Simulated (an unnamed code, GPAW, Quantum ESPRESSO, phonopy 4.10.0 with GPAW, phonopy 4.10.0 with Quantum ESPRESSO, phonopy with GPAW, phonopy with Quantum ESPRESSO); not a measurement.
**CaO (Lime): converging finite-displacement phonons**

Which setting is enough for the force constants of CaO (Lime)?

Main program and level: Quantum ESPRESSO 7.5; DFT PBE, scalar-relativistic, plane waves, JTH PAW pseudopotentials (first level).

## Step 1: The structure

Symmetry: Fm-3m, No. 225, cubic system. The conventional cell has a = 4.813 Å, b = 4.813 Å, c = 4.813 Å, α = 90.00°, β = 90.00°, γ = 90.00°. Nearest to Ca lie 6 O at 2.41 Å. Nearest to O lie 6 Ca at 2.41 Å. Farther neighbours and most contacts between anions are not listed.

## Step 2: A probe with smearing

A cheap run with smearing and empty bands tells whether the crystal has a gap, which sets the smearing width and the k meshes later on.

This step: DFT PBE, scalar-relativistic, plane waves, PAW; PAW set soft_1 (unnamed code).

File input.yaml:

```yaml
crystal:
  lattice:
    - [-2.4065, 0.0, 2.4065]
    - [0.0, 2.4065, 2.4065]
    - [-2.4065, 2.4065, 0.0]
  atoms:
    - { symbol: Ca, position: [0.0, 0.0, 0.0] }
    - { symbol: O, position: [0.5, 0.5, 0.5] }
kpoints:
  mp_grid: { grid: [6, 6, 6] }
hamiltonian:
  xc: pbe
  pseudopotentials: { kind: paw, paw: { folder: soft_1 } }
scf:
  occupations: { method: gaussian, width: 0.1 }
output:
  forces: true
  stress: true
  eigenvalues: true
```

On the command line:

```bash
dft run input.yaml --threads 2 --pin off --max-ram 5120MiB --backend cpu --events-out ev --progress --plain --runs-dir out
```

Numbers of over 12 decimals in the logs are rounded to 6 here.

The program printed:

```text
Engine: dft, x86_64-unknown-linux-gnu
Pseudopotentials: kind: paw
Pseudopotential: Ca, paw, valence charge 10, recommended cutoff 420 eV (normal), soft_1/Ca.paw
Pseudopotential: O, paw, valence charge 6, recommended cutoff 420 eV (normal), soft_1/O.paw
Functional definition: PBE
  parameter kappa = 0.804
  parameter beta = 0.066725
  exchange = pbe_x(kappa = kappa, mu = beta*pi^2/3)
  correlation = pbe_c(beta = beta)
Crystal: 2 atoms, lattice volume = 27.873 Å³
Basis set: ecut = 420 eV, 537 PW (Γ), exchange–correlation on 48×48×48 points (8 copies of the dense FFT grid, shifted against one another)
Bands: 12, of which v1, the nominal top of the filled ones, is band 8 counted from 1 (7 counted from 0)
Symmetry: 48 space group operations
Space group: Fm-3m (ITA 225), of the structure as read, at distance tolerance 3.0e-5 Å
k-points: 16 of 216
Non-local potential: Ca, projectors of the file, l = 0: 3, l = 1: 2, l = 2: 2
[...]
E_aug_tail   = 0.000767  (compensation charges beyond the density's cutoff)
  E_ewald      = -1128.379897
  E_smearing   = -0.000000  (= −TS)
  E_closure    = 0.000000  (closes the sum)
  Σ components = -2387.727275   (vs F -2387.727275, Δ=0.00e0)
--- Forces (eV/Å), atoms counted from 1 ---
  atom   1  Ca     0.00000000     0.00000000    -0.00000000
  atom   2  O     -0.00000000    -0.00000000     0.00000000
  max |Σ_I F_I| component: 1.45e-29 eV/Å
--- Stress (GPa, compression-positive) ---
        1.191038       0.000000       0.000000
        0.000000       1.191038       0.000000
       -0.000000       0.000000       1.191038
  P = ⅓ Tr σ = 1.1910 GPa (11.910 kbar)
--- Band table (eV; the first three rows and the last of 16) ---
  k-point 0: bands = [... 4 lower, -7.8508, 7.6572, 7.6572, 7.6572, 12.3540, 13.8839, 13.8839, 13.8839]
  k-point 1: bands = [... 4 lower, -7.4978, 6.8053, 7.3126, 7.3126, 13.4576, 13.8597, 14.3369, 14.3369]
  k-point 2: bands = [... 4 lower, -6.9290, 5.5580, 6.7271, 6.7271, 14.1849, 15.3755, 15.3771, 15.3771]
  k-point 15: bands = [... 4 lower, -7.3317, 6.4463, 6.5941, 6.8507, 12.6853, 15.3096, 15.9682, 17.1658]
[key lines of the parts left out:]
SCF converged after 7 iterations
Free energy (F): -2387.727275 eV
Fermi energy:    9.484790 eV
```

The job ended after 1.4 s (2 threads of AMD EPYC 7B13 (Zen 3), shared host; peak memory 0.31 GiB; 1.6 s of CPU time).

Worked out from the results:

* pressure: 1.191 GPa
* gap on the k-mesh: 3.655 eV
* volume per atom: 13.94 Å³

A gap of 3.7 eV opens on this mesh, so the crystal is taken as an insulator; the start stands at 1.2 GPa.

## Step 3: Relaxing the cell, Quantum ESPRESSO PBE

A level has its own equilibrium cell, which is sought here; levels that aren't relaxed below take the first one's cell. Plane waves with JTH PAW potentials: the basis doesn't move with the atoms and converges with the cutoff.

This step: DFT PBE, scalar-relativistic, plane waves, JTH PAW pseudopotentials (Quantum ESPRESSO 7.5).

File relax.py:

```python
import os
import numpy as np
from ase.io import read, write
from ase.calculators.espresso import Espresso, EspressoProfile
from ase.constraints import FixSymmetry
from ase.optimize import BFGS
from ase.filters import FrechetCellFilter

def calculator(label):
    return Espresso(profile=EspressoProfile(command='mpirun -n 2 pw.x -nk 2', pseudo_dir=os.path.abspath('pseudo')), directory=label,
                    pseudopotentials={'Ca': 'Ca.upf', 'O': 'O.upf'}, kpts=(8, 8, 8),
                    input_data=dict(ecutwfc=68.0, ecutrho=340.0, occupations='smearing', smearing='gaussian', degauss=0.002, conv_thr=1e-10,
                                    mixing_beta=0.7, electron_maxstep=200, tprnfor=True, tstress=True))

atoms = read('POSCAR')
atoms.set_constraint(FixSymmetry(atoms, symprec=1e-3))
atoms.calc = calculator('relax')
opt = BFGS(FrechetCellFilter(atoms), trajectory='relax.traj')
if not opt.run(fmax=0.002, steps=80):
    raise RuntimeError('relaxation not converged')
print('cell', atoms.cell.cellpar().round(4), 'volume per atom', round(atoms.get_volume() / len(atoms), 4))
```

File POSCAR:

```
Ca O 
 1.0000000000000000
    -2.4064999999999999    0.0000000000000000    2.4064999999999999
     0.0000000000000000    2.4064999999999999    2.4064999999999999
    -2.4064999999999999    2.4064999999999999    0.0000000000000000
 Ca  O  
   1   1
Direct
 -0.0000000000000000  0.0000000000000000 -0.0000000000000000
  0.5000000000000000  0.5000000000000000  0.5000000000000000
```

On the command line:

```bash
python relax.py
```

The program printed:

```text
[clock times left out]
Step          Energy          fmax
BFGS:    0    -2387.521803        0.090174
BFGS:    1    -2387.522150        0.071642
BFGS:    2    -2387.522890        0.001783
cell [ 3.414  3.414  3.414 60.    60.    60.   ] volume per atom 14.0683
```

Hardware: 2 MPI ranks.

The steps of the relaxation:

```csv
step,energy less that of the first step (eV),volume (Å³)
1,0.0000,27.87
2,-0.0003,27.93
3,-0.0011,28.14
```

```csv
"conventional cell, symmetrised",before,after,change
a (Å),4.813,4.828,+0.3 %
b (Å),4.813,4.828,+0.3 %
c (Å),4.813,4.828,+0.3 %
volume (Å³/atom),13.94,14.07,+0.9 %
```

Final coordinates:

```xyz
2
Lattice="-2.4141 0.0000 2.4141 0.0000 2.4141 2.4141 -2.4141 2.4141 0.0000" Properties=species:S:1:pos:R:3 pbc="T T T"
Ca    0.0000    0.0000    0.0000
O    -2.4141    2.4141    2.4141
```

Numbers from this step:

```
volume per atom : 14.07 Å³
```

The cutoff is raised for this step, since the stress converges more slowly than the forces and a low one would shrink the cell.

## Step 4: Forces on displaced atoms, Quantum ESPRESSO PBE (own cell)

At the zone centre all cells move alike, so single atoms of the unit cell are moved, by 0.02 Å along the few directions that symmetry leaves unlike. A plane-wave run of another program serves as the yardstick of the series.

File forces.py:

```python
import os
import numpy as np
from ase.io import read, write
from ase.calculators.espresso import Espresso, EspressoProfile
from glob import glob

def calculator(label):
    return Espresso(profile=EspressoProfile(command='mpirun -n 2 pw.x -nk 2', pseudo_dir=os.path.abspath('pseudo')), directory=label,
                    pseudopotentials={'Ca': 'Ca.upf', 'O': 'O.upf'}, kpts=(8, 8, 8),
                    input_data=dict(ecutwfc=50.0, ecutrho=250.0, occupations='smearing', smearing='gaussian', degauss=0.002, conv_thr=1e-10,
                                    mixing_beta=0.7, electron_maxstep=200, tprnfor=True, tstress=False))

forces = []
for name in sorted(glob('POSCAR-*')):
    atoms = read(name, format='vasp')
    atoms.calc = calculator(name.replace('POSCAR', 'disp'))
    forces.append(atoms.get_forces())
    print(name, 'energy', round(atoms.get_potential_energy(), 6), 'eV  largest force', round(float(abs(forces[-1]).max()), 5), 'eV/A', flush=True)
np.save('forces.npy', np.array(forces))
```

File POSCAR:

```
Ca O 
 1.0000000000000000
    -2.4140543000000005    0.0000000000000000    2.4140543000000005
     0.0000000000000000    2.4140543000000014    2.4140543000000001
    -2.4140543000000005    2.4140543000000014    0.0000000000000000
 Ca  O  
   1   1
Direct
 -0.0000000000000000  0.0000000000000000 -0.0000000000000000
  0.5000000000000000  0.5000000000000000  0.5000000000000000
```

File displace.py:

```python
import phonopy
from phonopy.interface.calculator import read_crystal_structure, write_supercells_with_displacements

cell, info = read_crystal_structure('POSCAR', interface_mode='vasp')
ph = phonopy.Phonopy(cell, supercell_matrix=[1, 1, 1], primitive_matrix='P')
ph.generate_displacements(distance=0.02)
write_supercells_with_displacements('vasp', ph.supercell, ph.supercells_with_displacements)
ph.save('phonopy_disp.yaml')
print(len(ph.supercells_with_displacements), 'displaced supercells of', len(ph.supercell), 'atoms')
```

On the command line:

```bash
python displace.py
python forces.py
```

The program printed:

```text
POSCAR-001 energy -2387.495685 eV  largest force 0.03901 eV/A
POSCAR-002 energy -2387.495686 eV  largest force 0.039 eV/A
```

The largest force component is 0.039 eV/Å. The forces are taken at 50 Ry, well under the cutoff of the relaxation, so they carry a larger basis error.

## Step 5: Force constants by phonopy, Quantum ESPRESSO PBE (own cell)

Forces over shifts give the constants, symmetry fills in the rest, and the drift of the forces is removed so that the acoustic modes vanish at Γ.

File phonons.py:

```python
import numpy as np
import phonopy

ph = phonopy.load('phonopy_disp.yaml', produce_fc=False, is_nac=False)
f = np.load('forces.npy')
ph.forces = f - f.mean(axis=1, keepdims=True)
ph.produce_force_constants()
ph.symmetrize_force_constants()
ph.run_qpoints([[0, 0, 0]])
print('THz', np.round(ph.qpoints.frequencies[0], 3))
ph.set_irreps([0, 0, 0], degeneracy_tolerance=0.05)
ph.show_irreps()
```

On the command line:

```bash
python phonons.py
```

The program printed:

```text
THz [-0.    -0.     0.     7.678  7.678  7.678]

-------------------------------
  Irreducible representations
-------------------------------
q-point: [0. 0. 0.]
Point group: m-3m
Point group at q-point: m-3m

Original rotation matrices:

     1         2         3         4         5         6
 --------  --------  --------  --------  --------  --------
  1  0  0  -1  0  0   1  1  1  -1 -1 -1   0  1  0   0 -1  0
  0  1  0   0 -1  0   0  0 -1   0  0  1   1  0  0  -1  0  0
  0  0  1   0  0 -1  -1  0  0   1  0  0  -1 -1 -1   1  1  1

     7         8         9        10        11        12
 --------  --------  --------  --------  --------  --------
  0  0 -1   0  0  1   0  0  1   0  0 -1  -1  0  0   1  0  0
  1  1  1  -1 -1 -1  -1 -1 -1   1  1  1   0 -1  0   0  1  0
  0 -1  0   0  1  0   1  0  0  -1  0  0   1  1  1  -1 -1 -1

    13        14        15        16        17        18
 --------  --------  --------  --------  --------  --------
 -1 -1 -1   1  1  1   0 -1  0   0  1  0   0  0  1   0  0 -1
  0  0  1   0  0 -1  -1  0  0   1  0  0   0  1  0   0 -1  0
  0  1  0   0 -1  0   0  0 -1   0  0  1  -1 -1 -1   1  1  1

    19        20        21        22        23        24
 --------  --------  --------  --------  --------  --------
 -1  0  0   1  0  0  -1 -1 -1   1  1  1   0 -1  0   0  1  0
  0  0 -1   0  0  1   1  0  0  -1  0  0   1  1  1  -1 -1 -1
  0 -1  0   0  1  0   0  0  1   0  0 -1  -1  0  0   1  0  0

    25        26        27        28        29        30
 --------  --------  --------  --------  --------  --------
  1  0  0  -1  0  0   1  1  1  -1 -1 -1   0  1  0   0 -1  0
 -1 -1 -1   1  1  1   0 -1  0   0  1  0   0  0  1   0  0 -1
  0  1  0   0 -1  0   0  0 -1   0  0  1   1  0  0  -1  0  0

    31        32        33        34        35        36
 --------  --------  --------  --------  --------  --------
  0  0 -1   0  0  1  -1 -1 -1   1  1  1   0 -1  0   0  1  0
[...]
37        38        39        40        41        42
 --------  --------  --------  --------  --------  --------
[...]
43        44        45        46        47        48
 --------  --------  --------  --------  --------  --------
[...]
Transformation matrix:

-0.500  0.000 -0.500
 0.000  0.500  0.500
 0.500  0.500  0.000

Rotation matrices after transformation matrix:

     E         i        C4        S4       C4^2       sgh
 --------  --------  --------  --------  --------  --------
[...]
C4        S4       C4^2       sgh       C2        sgd
 --------  --------  --------  --------  --------  --------
[...]
C4^2       sgh       C2        sgd       C3        S6
 --------  --------  --------  --------  --------  --------
[...]
C2        sgd       C3        S6        C4        S4
 --------  --------  --------  --------  --------  --------
[...]
C3        S6        C2        sgd       C3        S6
 --------  --------  --------  --------  --------  --------
[...]
C4        S4        C3        S6        C4        S4
 --------  --------  --------  --------  --------  --------
[...]
0  1  0   0 -1  0   0  0  1   0  0 -1   0  0  1   0  0 -1
  1  0  0  -1  0  0   1  0  0  -1  0  0   0 -1  0   0  1  0

    C3        S6        C2        sgd       C3        S6
 --------  --------  --------  --------  --------  --------
  0 -1  0   0  1  0  -1  0  0   1  0  0   0 -1  0   0  1  0
  0  0  1   0  0 -1   0  0  1   0  0 -1   0  0 -1   0  0  1
 -1  0  0   1  0  0   0  1  0   0 -1  0   1  0  0  -1  0  0

    C2        sgd       C3        S6        C4        S4
 --------  --------  --------  --------  --------  --------
 -1  0  0   1  0  0   0  1  0   0 -1  0   1  0  0  -1  0  0
  0  0 -1   0  0  1   0  0 -1   0  0  1   0  0 -1   0  0  1
  0 -1  0   0  1  0  -1  0  0   1  0  0   0  1  0   0 -1  0

Character table:

  1 (  -0.000): T1u
    ( 3,   0.0) ( 3, 180.0) ( 1,   0.0) ( 1, 180.0) ( 1, 180.0) ( 1,   0.0)
    ( 1,   0.0) ( 1, 180.0) ( 1, 180.0) ( 1,   0.0) ( 1, 180.0) ( 1,   0.0)
    ( 1, 180.0) ( 1,   0.0) ( 1, 180.0) ( 1,   0.0) ( 0,   0.0) ( 0,   0.0)
    ( 1, 180.0) ( 1,   0.0) ( 0,   0.0) ( 0,   0.0) ( 1,   0.0) ( 1, 180.0)
    ( 0,   0.0) ( 0,   0.0) ( 1, 180.0) ( 1,   0.0) ( 0,   0.0) ( 0,   0.0)
    ( 1,   0.0) ( 1, 180.0) ( 0,   0.0) ( 0,   0.0) ( 1,   0.0) ( 1, 180.0)
    ( 0,   0.0) ( 0,   0.0) ( 1, 180.0) ( 1,   0.0) ( 0,   0.0) ( 0,   0.0)
    ( 1, 180.0) ( 1,   0.0) ( 0,   0.0) ( 0,   0.0) ( 1,   0.0) ( 1, 180.0)

  4 (   7.678): T1u
    ( 3,   0.0) ( 3, 180.0) ( 1,   0.0) ( 1, 180.0) ( 1, 180.0) ( 1,   0.0)
    ( 1,   0.0) ( 1, 180.0) ( 1, 180.0) ( 1,   0.0) ( 1, 180.0) ( 1,   0.0)
    ( 1, 180.0) ( 1,   0.0) ( 1, 180.0) ( 1,   0.0) ( 0,   0.0) ( 0,   0.0)
    ( 1, 180.0) ( 1,   0.0) ( 0,   0.0) ( 0,   0.0) ( 1,   0.0) ( 1, 180.0)
    ( 0,   0.0) ( 0,   0.0) ( 1, 180.0) ( 1,   0.0) ( 0,   0.0) ( 0,   0.0)
    ( 1,   0.0) ( 1, 180.0) ( 0,   0.0) ( 0,   0.0) ( 1,   0.0) ( 1, 180.0)
    ( 0,   0.0) ( 0,   0.0) ( 1, 180.0) ( 1,   0.0) ( 0,   0.0) ( 0,   0.0)
    ( 1, 180.0) ( 1,   0.0) ( 0,   0.0) ( 0,   0.0) ( 1,   0.0) ( 1, 180.0)
```

Worked out from the results:

```yaml
highest_optical_zone_centre_mode_no_lo_to_term: 256.1 cm⁻¹
lowest_optical_zone_centre_mode: 256.1 cm⁻¹
```

No LO-TO term; unit eigenvectors of the mass-weighted matrix. Modes at Γ, with each element's share of the kinetic energy:

```csv
mode,frequency (cm⁻¹),symmetry,Ca %,O %
1,0.0,T1u,71,29
2,0.0,T1u,71,29
3,0.0,T1u,71,29
4,256.1,T1u,29,71
5,256.1,T1u,29,71
6,256.1,T1u,29,71
```

Displacements in mode 5 (256.1 cm⁻¹), the largest set to 1:
```
Ca1  0.00  0.00 -0.40
O2   0.00  0.00  1.00
```

The lowest optical mode at Γ lies at 256 cm⁻¹.

## Step 6: Displaced cells, cutoff 800 eV

The cutoff sets the plane-wave basis or, with atomic orbitals, the real-space grid on which the energy ripples as atoms move; second derivatives magnify both errors, so it is scanned. Plane waves don't move with the atoms and converge with the cutoff; the PAW setups add fixed atomic parts.

This step: DFT PBE, scalar-relativistic, plane waves, GPAW PAW setups (GPAW 26.7.0).

File forces.py:

```python
import os
import numpy as np
from ase.io import read, write
from gpaw import GPAW, PW, FermiDirac
from glob import glob
from ase.parallel import parprint, world

def calculator(label):
    return GPAW(mode=PW(800), xc='PBE', kpts={'size': (8, 8, 8), 'gamma': True}, occupations=FermiDirac(0.01),
                convergence={'forces': 1e-4, 'density': 1e-7}, maxiter=200, txt=label + '.txt')

forces = []
for name in sorted(glob('POSCAR-*')):
    atoms = read(name, format='vasp')
    atoms.calc = calculator(name.replace('POSCAR', 'disp'))
    forces.append(atoms.get_forces())
    parprint(name, 'energy', round(atoms.get_potential_energy(), 6), 'eV  largest force', round(float(abs(forces[-1]).max()), 5), 'eV/A', flush=True)
if world.rank == 0:
    np.save('forces.npy', np.array(forces))
```

POSCAR is that of step 4.

displace.py is that of step 4.

On the command line:

```bash
python displace.py
mpirun -n 2 gpaw python forces.py
```

The program printed:

```text
POSCAR-001 energy -13.115782 eV  largest force 0.0414 eV/A
POSCAR-002 energy -13.115781 eV  largest force 0.04142 eV/A
```

The largest force component is 0.041 eV/Å.

## Step 7: From forces to phonons, cutoff 800 eV

phonons.py is that of step 5.

On the command line:

```bash
python phonons.py
```

The program printed:

```text
THz [-0.    -0.     0.     7.911  7.911  7.911]

-------------------------------
  Irreducible representations
-------------------------------
q-point: [0. 0. 0.]
Point group: m-3m
Point group at q-point: m-3m

Original rotation matrices:

     1         2         3         4         5         6
 --------  --------  --------  --------  --------  --------
  1  0  0  -1  0  0   1  1  1  -1 -1 -1   0  1  0   0 -1  0
  0  1  0   0 -1  0   0  0 -1   0  0  1   1  0  0  -1  0  0
  0  0  1   0  0 -1  -1  0  0   1  0  0  -1 -1 -1   1  1  1

     7         8         9        10        11        12
 --------  --------  --------  --------  --------  --------
[...]
13        14        15        16        17        18
 --------  --------  --------  --------  --------  --------
[...]
37        38        39        40        41        42
[...]
43        44        45        46        47        48
[...]
Transformation matrix:

-0.500  0.000 -0.500
 0.000  0.500  0.500
 0.500  0.500  0.000

[...]
C4        S4       C4^2       sgh       C2        sgd
[...]
C4^2       sgh       C2        sgd       C3        S6
[...]
C2        sgd       C3        S6        C4        S4
[...]
C3        S6        C2        sgd       C3        S6
[...]
C4        S4        C3        S6        C4        S4
[...]
C3        S6        C2        sgd       C3        S6
 --------  --------  --------  --------  --------  --------
[...]
C2        sgd       C3        S6        C4        S4
 --------  --------  --------  --------  --------  --------
[...]
0  0 -1   0  0  1   0  0 -1   0  0  1   0  0 -1   0  0  1
  0 -1  0   0  1  0  -1  0  0   1  0  0   0  1  0   0 -1  0

Character table:

  1 (   0.000): T1u
    ( 3,   0.0) ( 3, 180.0) ( 1,   0.0) ( 1, 180.0) ( 1, 180.0) ( 1,   0.0)
    ( 1,   0.0) ( 1, 180.0) ( 1, 180.0) ( 1,   0.0) ( 1, 180.0) ( 1,   0.0)
    ( 1, 180.0) ( 1,   0.0) ( 1, 180.0) ( 1,   0.0) ( 0,   0.0) ( 0,   0.0)
[...]
4 (   7.911): T1u
[...]
( 0,   0.0) ( 0,   0.0) ( 1, 180.0) ( 1,   0.0) ( 0,   0.0) ( 0,   0.0)
    ( 1, 180.0) ( 1,   0.0) ( 0,   0.0) ( 0,   0.0) ( 1,   0.0) ( 1, 180.0)
```

The highest optical mode goes from 256 cm⁻¹ in the first run to 264 cm⁻¹ in the same cell.

## Step 8: The two compared: Quantum ESPRESSO PBE JTH PAW 50 (own cell) and GPAW PBE 800

Both runs label their modes, so like is set beside like.

Worked out from the results:

```yaml
root_mean_square_difference: 7.76 cm⁻¹
largest_difference: 7.76 cm⁻¹
```

Optical modes, paired by symmetry label. Frequencies side by side, by row:

```csv
q (reciprocal lattice),mode,Quantum ESPRESSO PBE JTH PAW 50 (own cell) (cm⁻¹),GPAW PBE 800 (cm⁻¹)
0 0 0,4,256.1,263.9
0 0 0,5,256.1,263.9
0 0 0,6,256.1,263.9
```

The largest difference on the solved modes is 7.8 cm⁻¹, 3.0 % of the first level's highest frequency, on a mode that goes from 256 to 264 cm⁻¹.

## Step 9: Displaced cells, cutoff 200 eV

Edit forces.py of step 6 so:

```diff
@@ -8,3 +8,3 @@
 def calculator(label):
-    return GPAW(mode=PW(800), xc='PBE', kpts={'size': (8, 8, 8), 'gamma': True}, occupations=FermiDirac(0.01),
+    return GPAW(mode=PW(200), xc='PBE', kpts={'size': (8, 8, 8), 'gamma': True}, occupations=FermiDirac(0.01),
                 convergence={'forces': 1e-4, 'density': 1e-7}, maxiter=200, txt=label + '.txt')
```

POSCAR is that of step 6.

displace.py is that of step 6.

On the command line:

```bash
python displace.py
mpirun -n 2 gpaw python forces.py
```

The program printed:

```text
POSCAR-001 energy 10.495872 eV  largest force 0.04716 eV/A
POSCAR-002 energy 10.49588 eV  largest force 0.0473 eV/A
```

The largest force component is 0.047 eV/Å.

(Part 1 of 2 ends here.)

[Host names and launcher messages were left out of these logs when they were recorded.]

[Logs are printed without paths, hosts, clocks, repeated set-up lines and the standing remarks that a program may print on its own settings, such as how far it seeks lower states.]

[Hosts, paths, dates, database ids (printed as entryN), source tags and the programs' standing remarks are cut or masked in the printed files.]
